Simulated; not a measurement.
## Optical spectrum of CdH2S2 (model structure), level by level

How far do the settings move the optical read-outs of CdH2S2 (model structure)? The cell was made here by substitution or stacking, whether or not such a phase is known.

Program: an electronic-structure code. Level of theory: DFT, PBE, plane-wave PAW, default files, scalar-relativistic, independent-particle optical response without local fields. Results are calculated unless marked as measured.

### 1. The structure

The cell holds 5 atoms: 1 Cd, 2 S and 2 H. Its edges and angles: a = 4.330 Å, b = 4.330 Å, c = 33.753 Å, α = 90.0°, β = 90.0°, γ = 59.1°. All O replaced by S in a single layer of CdH2O2. Vacuum lies along c. The height across the vacuum is the one that the program set for its solve, not the one typed.

### 2. Relaxation

The structure was built or cut out here, so it is relaxed before any spectrum is computed.

This step: DFT, PBE, plane-wave PAW, default files, scalar-relativistic, relaxation.

File input.yaml:

```yaml
crystal:
  lattice:
    - [4.33039271, 0.0, 0.0]
    - [2.22193568, 3.71689425, 0.0]
    - [0.0, 0.0, 20.12061827]
  atoms:
    - { symbol: Cd, position: [0.31739198, 0.32824498, 0.5] }
    - { symbol: S, position: [0.0, 0.0, 0.56778171] }
    - { symbol: S, position: [0.64563695, 0.64563695, 0.43221829] }
    - { symbol: H, position: [0.09091684, 0.91059284, 0.62366516] }
    - { symbol: H, position: [0.73504411, 0.55472011, 0.37633484] }
  periodic: [true, true, false]
kpoints:
  mp_grid: { grid: [7, 7, 1] }
scf:
  occupations: { method: fermi_dirac, width: 0.05 }
hamiltonian:
  xc: pbe
  pseudopotentials: { kind: paw }
output:
  forces: true
  stress: true
relax:
  f_tol: 0.02
  max_steps: 50
  cell: {}
```

Run with:

```bash
$ dft run input.yaml --threads 4 --pin off --max-ram 8192MiB --backend cpu --events-out ev --progress --plain --runs-dir out
```

Numbers of over 12 decimals in the logs are rounded to 6 here.

Log:

```text
[...]
cell:  # Å, volume = 519.3044 Å³
    - [4.172504, -0.105502, 0]
    - [2.050367, 3.635507, 0]
    - [0, 0, 33.752878]
  atoms:
    - { symbol: Cd, position: [0.354637, 0.291000, 0.298058] }
    - { symbol: S, position: [0.023770, -0.043684, 0.335249] }
    - { symbol: S, position: [0.689321, 0.621867, 0.260867] }
    - { symbol: H, position: [0.041452, 0.965827, 0.375242] }
    - { symbol: H, position: [0.679810, 0.604185, 0.220874] }
[key lines of the parts left out:]
SCF converged after 6 iterations
Free energy (F): -10091.614400 eV
Fermi energy:    -3.616578 eV
P = ½ c Tr σ = 0.0061 N/m
```

The job ended after 16 s (4 threads of AMD EPYC 9R45, shared host; peak memory 0.87 GiB).

With the open boundary the program solves in a cell lengthened to 33.8 Å along the normal; volumes below are of that cell.

The steps of the relaxation:

```csv
step,energy less that of the first step (eV),largest force component (eV/Å),volume (Å³)
1,0.0000,6.5647,543.27
2,-0.8908,1.8805,535.11
3,-0.8562,1.4708,529.49
4,-0.9948,0.7754,529.54
5,-1.0346,0.2394,524.23
6,-1.0436,0.1421,522.20
7,-1.0533,0.0861,519.91
8,-1.0556,0.2740,516.59
9,-1.0600,0.0088,519.30
10*,-1.0585,0.0090,519.30
```

Relaxation steps marked * repeat the geometry before them on a plane-wave basis chosen anew for their cell, so energy and pressure can jump there. Relaxation step 3 was tried and not accepted.

Forces are held to the 2 operations that the run works with; a distortion that breaks them can't arise in this run.

```csv
cell as run,before,after,change
a (Å),4.330,4.174,-3.6 %
b (Å),4.330,4.174,-3.6 %
γ (°),59.13,62.03,+4.9 %
```

The atoms that moved most (Å, along periodic axes as changes of fractional coordinates times the final cell, across vacuum about the mean position):

```csv
atom,dx,dy,dz,length
H5,-0.129,0.186,-0.117,0.255
H4,-0.093,0.206,0.117,0.255
S3,0.134,-0.091,0.109,0.195
S2,0.010,-0.161,-0.109,0.195
Cd1,0.079,-0.139,0.000,0.160
```

The relaxation ends with a largest force component of 0.0090 eV/Å.

### 3. Spectrum

With the density converged, the vertical transitions are summed over the zone.

This step: DFT, PBE, plane-wave PAW, default files, scalar-relativistic, independent-particle optical response without local fields.

File input.yaml:

```yaml
crystal:
  lattice:
    - [4.1725035317, -0.1055021057, 0.0]
    - [2.0503669983, 3.6355070607, 0.0]
    - [0.0, 0.0, 20.21]
  atoms:
    - { symbol: Cd, position: [0.3546367692, 0.2910001828, 0.5] }
    - { symbol: S, position: [0.0237698573, -0.0436843602, 0.562113188] }
    - { symbol: S, position: [0.6893213122, 0.6218670947, 0.437886812] }
    - { symbol: H, position: [0.04145209, 0.9658271006, 0.6289058883] }
    - { symbol: H, position: [0.6798098514, 0.604184862, 0.3710941117] }
kpoints:
  mp_grid: { grid: [7, 7, 1] }
scf:
  occupations: { method: fixed }
hamiltonian:
  xc: pbe
  pseudopotentials: { kind: paw }
output:
  optics:
    e_range: [0, 12]
    de: 0.05
    sigma: 0.1
    nscf_kmesh: { grid: [10, 10, 1] }
    bands: { spectra_wanted_up_to: 12 }
```

Log:

```text
[...]
Crystal: 5 atoms, lattice volume = 310.941 Å³
Basis set: ecut = 420 eV, 6011 PW (Γ)
Bands: 22, of which v1, the nominal top of the filled ones, is band 17 counted from 1 (16 counted from 0)
[...]
k-points: 16 of 49 (time reversal used)
[...]
SCF 1 converged in 10 iterations: F = -10091.614498 eV  dr2 = 1.55e-12
[...]
SCF converged after 10 iterations
Free energy (F): -10091.614498 eV
[...]
Fermi energy:    -2.240411 eV
[...]
(head of the table of spectra)
# eps_inf(xx yy zz) = 2.204121 2.199059 1.996174
# eps_inf_bands = all
# eps_inf_summed_bands(xx yy zz) = 2.166227 2.161049 1.962256
# eps_inf_completed(xx yy zz) = 2.204121 2.199059 1.996174
# k_sum = mesh_cells
# eps2_relative_error = 0.0015
# eps_inf_relative_error = 0.0041
# f_sum_n_eff(xx yy zz) = 15.200966 15.182390 15.983834 of n_electrons = 34.000000
# f_sum_n_eff_momentum_only(xx yy zz) = 16.476183 16.449357 17.623656
# n_bands = 59
# n_bands_set_by = photon_energy
# valid_up_to_ev = 16.647241
# evaluated_top_ev = 119.700000
# all_electron_strengths = true
# band_completion = completed
# lanczos_steps = 8
# wanted_up_to_ev = 12.000000
# change_inside_cells = 0.0003 (estimated)
```

Run time: 15 s. Hardware: 4 threads; peak memory 1.3 GiB; 56 s of CPU time.

This step gave:

* static polarisability along x: 1.937 Å
* onset (0.5 % absorbance, or the direct gap if higher): 2.684 eV
* strongest absorbance peak: 5.229 eV
* peak absorbance: 16.64 %
* least direct gap on the mesh: 2.545 eV
* bands summed: 59
* spectra valid up to: 16.65 eV
* program's estimate of the k-sum error in Im epsilon: 0.15 %
* electrons in the f-sum: 15.20

Table of absorbance of the free sheet by photon energy; read off at these points:

```csv
photon energy (eV),E ∥ x (%),E ∥ y (%)
2.250,0,0
2.500,0.0390,0.0688
2.750,0.709,0.857
3.000,2.59,2.55
3.250,2.55,2.55
3.500,2.40,2.41
3.750,2.14,2.12
4.000,4.34,3.92
4.250,6.23,5.57
4.500,8.20,8.22
4.750,7.13,8.14
5.000,9.01,9.00
5.250,16.5,16.3
5.500,9.76,9.15
5.750,7.42,7.12
6.000,5.57,5.26
6.250,5.53,5.55
6.500,8.35,8.75
6.750,9.55,10.5
6.850,10.5,10.6
7.000,8.80,9.18
7.250,8.53,8.79
7.500,7.81,8.03
7.750,7.34,7.58
8.000,8.79,8.26
8.150,9.04,8.56
8.250,8.56,8.28
8.500,8.34,7.96
8.750,7.89,7.65
9.000,8.87,8.65
9.250,6.58,6.60
9.500,7.75,7.24
9.550,7.89,7.65
9.750,5.77,6.19
10.000,6.56,6.18
10.250,6.25,6.73
10.500,5.37,5.48
10.750,4.72,4.48
11.000,4.65,4.80
11.250,5.43,5.63
11.500,7.32,7.74
11.750,7.82,7.72
11.800,7.98,7.81
12.000,7.24,6.95
```

### 4. Biaxial strain, x +4.0 %, y +4.0 %

Deforming the cell changes overlaps and with them gaps and oscillator strengths.

input.yaml, as its differences from that of step 3:

```diff
@@ -2,4 +2,4 @@
   lattice:
-    - [4.1725035317, -0.1055021057, 0.0]
-    - [2.0503669983, 3.6355070607, 0.0]
+    - [4.339403673, -0.1097221899, 0.0]
+    - [2.1323816782, 3.7809273432, 0.0]
     - [0.0, 0.0, 20.21]
```

Log:

```text
[...]
Crystal: 5 atoms, lattice volume = 336.313 Å³
Basis set: ecut = 420 eV, 6581 PW (Γ)
Bands: 22, of which v1, the nominal top of the filled ones, is band 17 counted from 1 (16 counted from 0)
[...]
k-points: 16 of 49 (time reversal used)
[...]
SCF 1 converged in 10 iterations: F = -10091.535721 eV  dr2 = 2.72e-12
[...]
SCF converged after 10 iterations
Free energy (F): -10091.535721 eV
[...]
Fermi energy:    -2.625185 eV
[...]
(head of the table of spectra)
# eps_inf(xx yy zz) = 2.244941 2.234706 1.942595
# eps_inf_bands = all
# eps_inf_summed_bands(xx yy zz) = 2.208911 2.198573 1.910587
# eps_inf_completed(xx yy zz) = 2.244941 2.234706 1.942595
# k_sum = mesh_cells
# eps2_relative_error = 0.0004
# eps_inf_relative_error = 0.0042
# f_sum_n_eff(xx yy zz) = 15.058977 15.041949 15.876356 of n_electrons = 34.000000
# f_sum_n_eff_momentum_only(xx yy zz) = 16.369348 16.344216 17.559907
# n_bands = 61
# n_bands_set_by = photon_energy
# valid_up_to_ev = 16.344703
# evaluated_top_ev = 119.500000
# all_electron_strengths = true
# band_completion = completed
# lanczos_steps = 8
# wanted_up_to_ev = 12.000000
# change_inside_cells = 0.0004 (estimated)
```

The job ended after 17 s (4 threads; peak memory 1.4 GiB; 64 s of CPU time).

This step gave:

- static polarisability along x: 2.002 Å
- onset (0.5 % absorbance, or the direct gap if higher): 2.323 eV
- strongest absorbance peak: 4.835 eV
- peak absorbance: 16.36 %
- least direct gap on the mesh: 2.283 eV
- bands summed: 61
- spectra valid up to: 16.34 eV
- program's estimate of the k-sum error in Im epsilon: 0.04 %
- electrons in the f-sum: 15.06

The atoms keep their fractional positions in the strained cell; they aren't relaxed.

The runs together, line E ∥ x. Absorbance of the free sheet, E ∥ x against photon energy; read off at these points:

```csv
photon energy (eV),base run (%),"biaxial strain, x +4.0 %, y +4.0 % (%)"
2.000,0,0
2.250,0,0.151
2.500,0.0390,2.08
2.750,0.709,2.82
3.000,2.59,2.68
3.250,2.55,2.60
3.500,2.40,2.31
3.750,2.14,2.29
4.000,4.34,3.81
4.250,6.23,5.92
4.500,8.20,10.8
4.750,7.13,14.8
4.850,7.37,16.3
5.000,9.01,11.5
5.250,16.5,8.16
5.500,9.76,4.21
5.750,7.42,4.01
6.000,5.57,3.96
6.250,5.53,5.28
6.500,8.35,5.67
6.750,9.55,9.32
6.850,10.5,8.88
7.000,8.80,8.92
7.250,8.53,7.17
7.500,7.81,7.50
7.750,7.34,7.01
8.000,8.79,8.28
8.150,9.04,8.35
8.250,8.56,8.60
8.500,8.34,7.75
8.750,7.89,5.43
9.000,8.87,5.11
9.250,6.58,5.60
9.500,7.75,6.69
9.550,7.89,6.34
9.750,5.77,5.69
10.000,6.56,5.76
10.250,6.25,4.99
10.500,5.37,4.12
10.750,4.72,4.12
11.000,4.65,4.19
11.250,5.43,5.98
11.500,7.32,6.51
11.750,7.82,7.91
11.800,7.98,7.56
12.000,7.24,6.30
```

The static polarisability goes from 1.94 to 2.00 Å, the least direct gap goes from 2.55 to 2.28 eV, the onset goes from 2.68 to 2.32 eV and the strongest peak goes from 5.23 to 4.83 eV, at about the same cost.

### 5. Spin-orbit coupling

Does spin-orbit coupling matter here? It needs spinor wave functions, so it costs several times more.

This step: DFT, PBE, plane-wave PAW, default files, with spin-orbit coupling, independent-particle optical response without local fields.

input.yaml, as its differences from that of step 4:

```diff
@@ -2,4 +2,4 @@
   lattice:
-    - [4.339403673, -0.1097221899, 0.0]
-    - [2.1323816782, 3.7809273432, 0.0]
+    - [4.1725035317, -0.1055021057, 0.0]
+    - [2.0503669983, 3.6355070607, 0.0]
     - [0.0, 0.0, 20.21]
@@ -17,3 +17,6 @@
   xc: pbe
-  pseudopotentials: { kind: paw }
+  pseudopotentials: { kind: paw_fr }
+magnetization:
+  noncollinear: true
+  spin_orbit: true
 output:
```

Log:

```text
[...]
Crystal: 5 atoms, lattice volume = 310.941 Å³
Basis set: ecut = 420 eV, 6011 PW (Γ)
Bands: 44, of which v1, the nominal top of the filled ones, is band 34 counted from 1 (33 counted from 0)
[...]
k-points: 16 of 49 (time reversal used)
[...]
SCF 1 converged in 11 iterations: F = -10094.311405 eV  dr2 = 1.38e-12
[...]
SCF converged after 11 iterations
Magnetization: |M| = 0.0000 μB,  M = (+0.0000, +0.0000, +0.0000) μB
[...]
Free energy (F): -10094.311405 eV
[...]
Fermi energy:    -2.238965 eV
[...]
(head of the table of spectra)
# eps_inf(xx yy zz) = 2.205195 2.200236 1.996687
# eps_inf_bands = all
# eps_inf_summed_bands(xx yy zz) = 2.166951 2.161876 1.962536
# eps_inf_completed(xx yy zz) = 2.205195 2.200236 1.996687
# k_sum = mesh_cells
# eps2_relative_error = 0.0015
# eps_inf_relative_error = 0.0039
# f_sum_n_eff(xx yy zz) = 15.169333 15.149912 15.959242 of n_electrons = 34.000000
# f_sum_n_eff_momentum_only(xx yy zz) = 16.432857 16.405539 17.599638
# n_bands = 117
# n_bands_set_by = photon_energy
# valid_up_to_ev = 16.645326
# evaluated_top_ev = 119.650000
# all_electron_strengths = true
# band_completion = completed
# lanczos_steps = 9
# wanted_up_to_ev = 12.000000
# change_inside_cells = 0.0003 (estimated)
```

Run time: 94 s. Hardware: 4 threads; peak memory 2.6 GiB; 5.9 min of CPU time.

Read-outs, printed or worked out from the files:

* static polarisability along x: 1.938 Å
* onset (0.5 % absorbance, or the direct gap if higher): 2.679 eV
* strongest absorbance peak: 5.228 eV
* peak absorbance: 16.47 %
* least direct gap on the mesh: 2.543 eV
* bands summed: 117
* spectra valid up to: 16.65 eV
* program's estimate of the k-sum error in Im epsilon: 0.15 %
* electrons in the f-sum: 15.17

The runs together, line E ∥ x. The absorbance of the free sheet, E ∥ x by photon energy; read off at these points:

```csv
photon energy (eV),base run (%),spin-orbit coupling (%)
2.250,0,0
2.500,0.0390,0.0409
2.750,0.709,0.745
3.000,2.59,2.50
3.250,2.55,2.55
3.500,2.40,2.41
3.750,2.14,2.15
4.000,4.34,4.40
4.250,6.23,6.33
4.500,8.20,8.17
4.750,7.13,7.12
5.000,9.01,9.02
5.250,16.5,16.3
5.500,9.76,9.83
5.750,7.42,7.43
6.000,5.57,5.62
6.250,5.53,5.72
6.500,8.35,8.30
6.750,9.55,10.1
6.800,10.2,10.4
6.850,10.5,10.1
7.000,8.80,8.35
7.250,8.53,8.70
7.500,7.81,7.73
7.750,7.34,7.36
8.000,8.79,8.79
8.150,9.04,8.99
8.250,8.56,8.52
8.500,8.34,8.34
8.750,7.89,7.92
9.000,8.87,8.89
9.250,6.58,6.55
9.500,7.75,7.71
9.550,7.89,7.86
9.750,5.77,5.81
10.000,6.56,6.57
10.250,6.25,6.26
10.500,5.37,5.48
10.750,4.72,4.74
11.000,4.65,4.63
11.250,5.43,5.83
11.500,7.32,7.20
11.750,7.82,7.38
11.800,7.98,7.60
12.000,7.24,7.28
```

The static polarisability stays at 1.94 Å, the least direct gap hardly moves (2.545 to 2.543 eV), the onset stays at 2.68 eV and the strongest peak stays at 5.23 eV, at 6.5 times the base run's time.

### 6. Runs side by side

Times are for 4 threads of AMD EPYC 9R45, shared host. The runs compared:

```csv
no.,run,"onset (0.5 % absorbance, or the direct gap if higher) (eV)",least direct gap on the mesh (eV),static polarisability along x (Å),strongest absorbance peak (eV),time,memory (GiB)
1,spectrum,2.684,2.545,1.937,5.229,15 s,1.3
2,"biaxial strain, x +4.0 %, y +4.0 %",2.323,2.283,2.002,4.835,17 s,1.4
3,spin-orbit coupling,2.679,2.543,1.938,5.228,94 s,2.6
```

### 7. What came out

```yaml
static_polarisability_along_x: 1.94 Å
onset_0p5_absorbance_or_the_direct_gap_if_higher: 2.68 eV
strongest_absorbance_peak: 5.23 eV
peak_absorbance: 16.6 %
```

In words: The static polarisability moves most in “biaxial strain, x +4.0 %, y +4.0 %” (+3 %). It changes by under 1 % in “spin-orbit coupling”. In the base run the highest peak of the absorbance is 16.6 % of normally incident light, at 5.23 eV (E ∥ x, up to 12 eV). Across the runs of step 6 the onset (0.5 % absorbance, or the direct gap if higher) runs from 2.32 eV (biaxial strain, x +4.0 %, y +4.0 %) to 2.68 eV (spectrum), while the wall time spans a factor of 6.5. Excitons and phonon-assisted transitions are missing, and so are local fields; PBE gaps are as a rule too small, which pulls the onset down and the polarisability up. In the base run ε includes the program's bounded estimate of what the bands above those summed add. In the base run the cell is 20.2 Å high, and the in-plane polarisability is (ε − 1) times that height over 4π; a run in another cell uses its own height.

[Logs are printed without paths, hosts, clocks, repeated set-up lines and the standing remarks that a program may print on its own settings, such as how far it seeks lower states.]

[Hosts, paths, dates, database ids (printed as entryN), source tags and the programs' standing remarks are cut or masked in the printed files.]
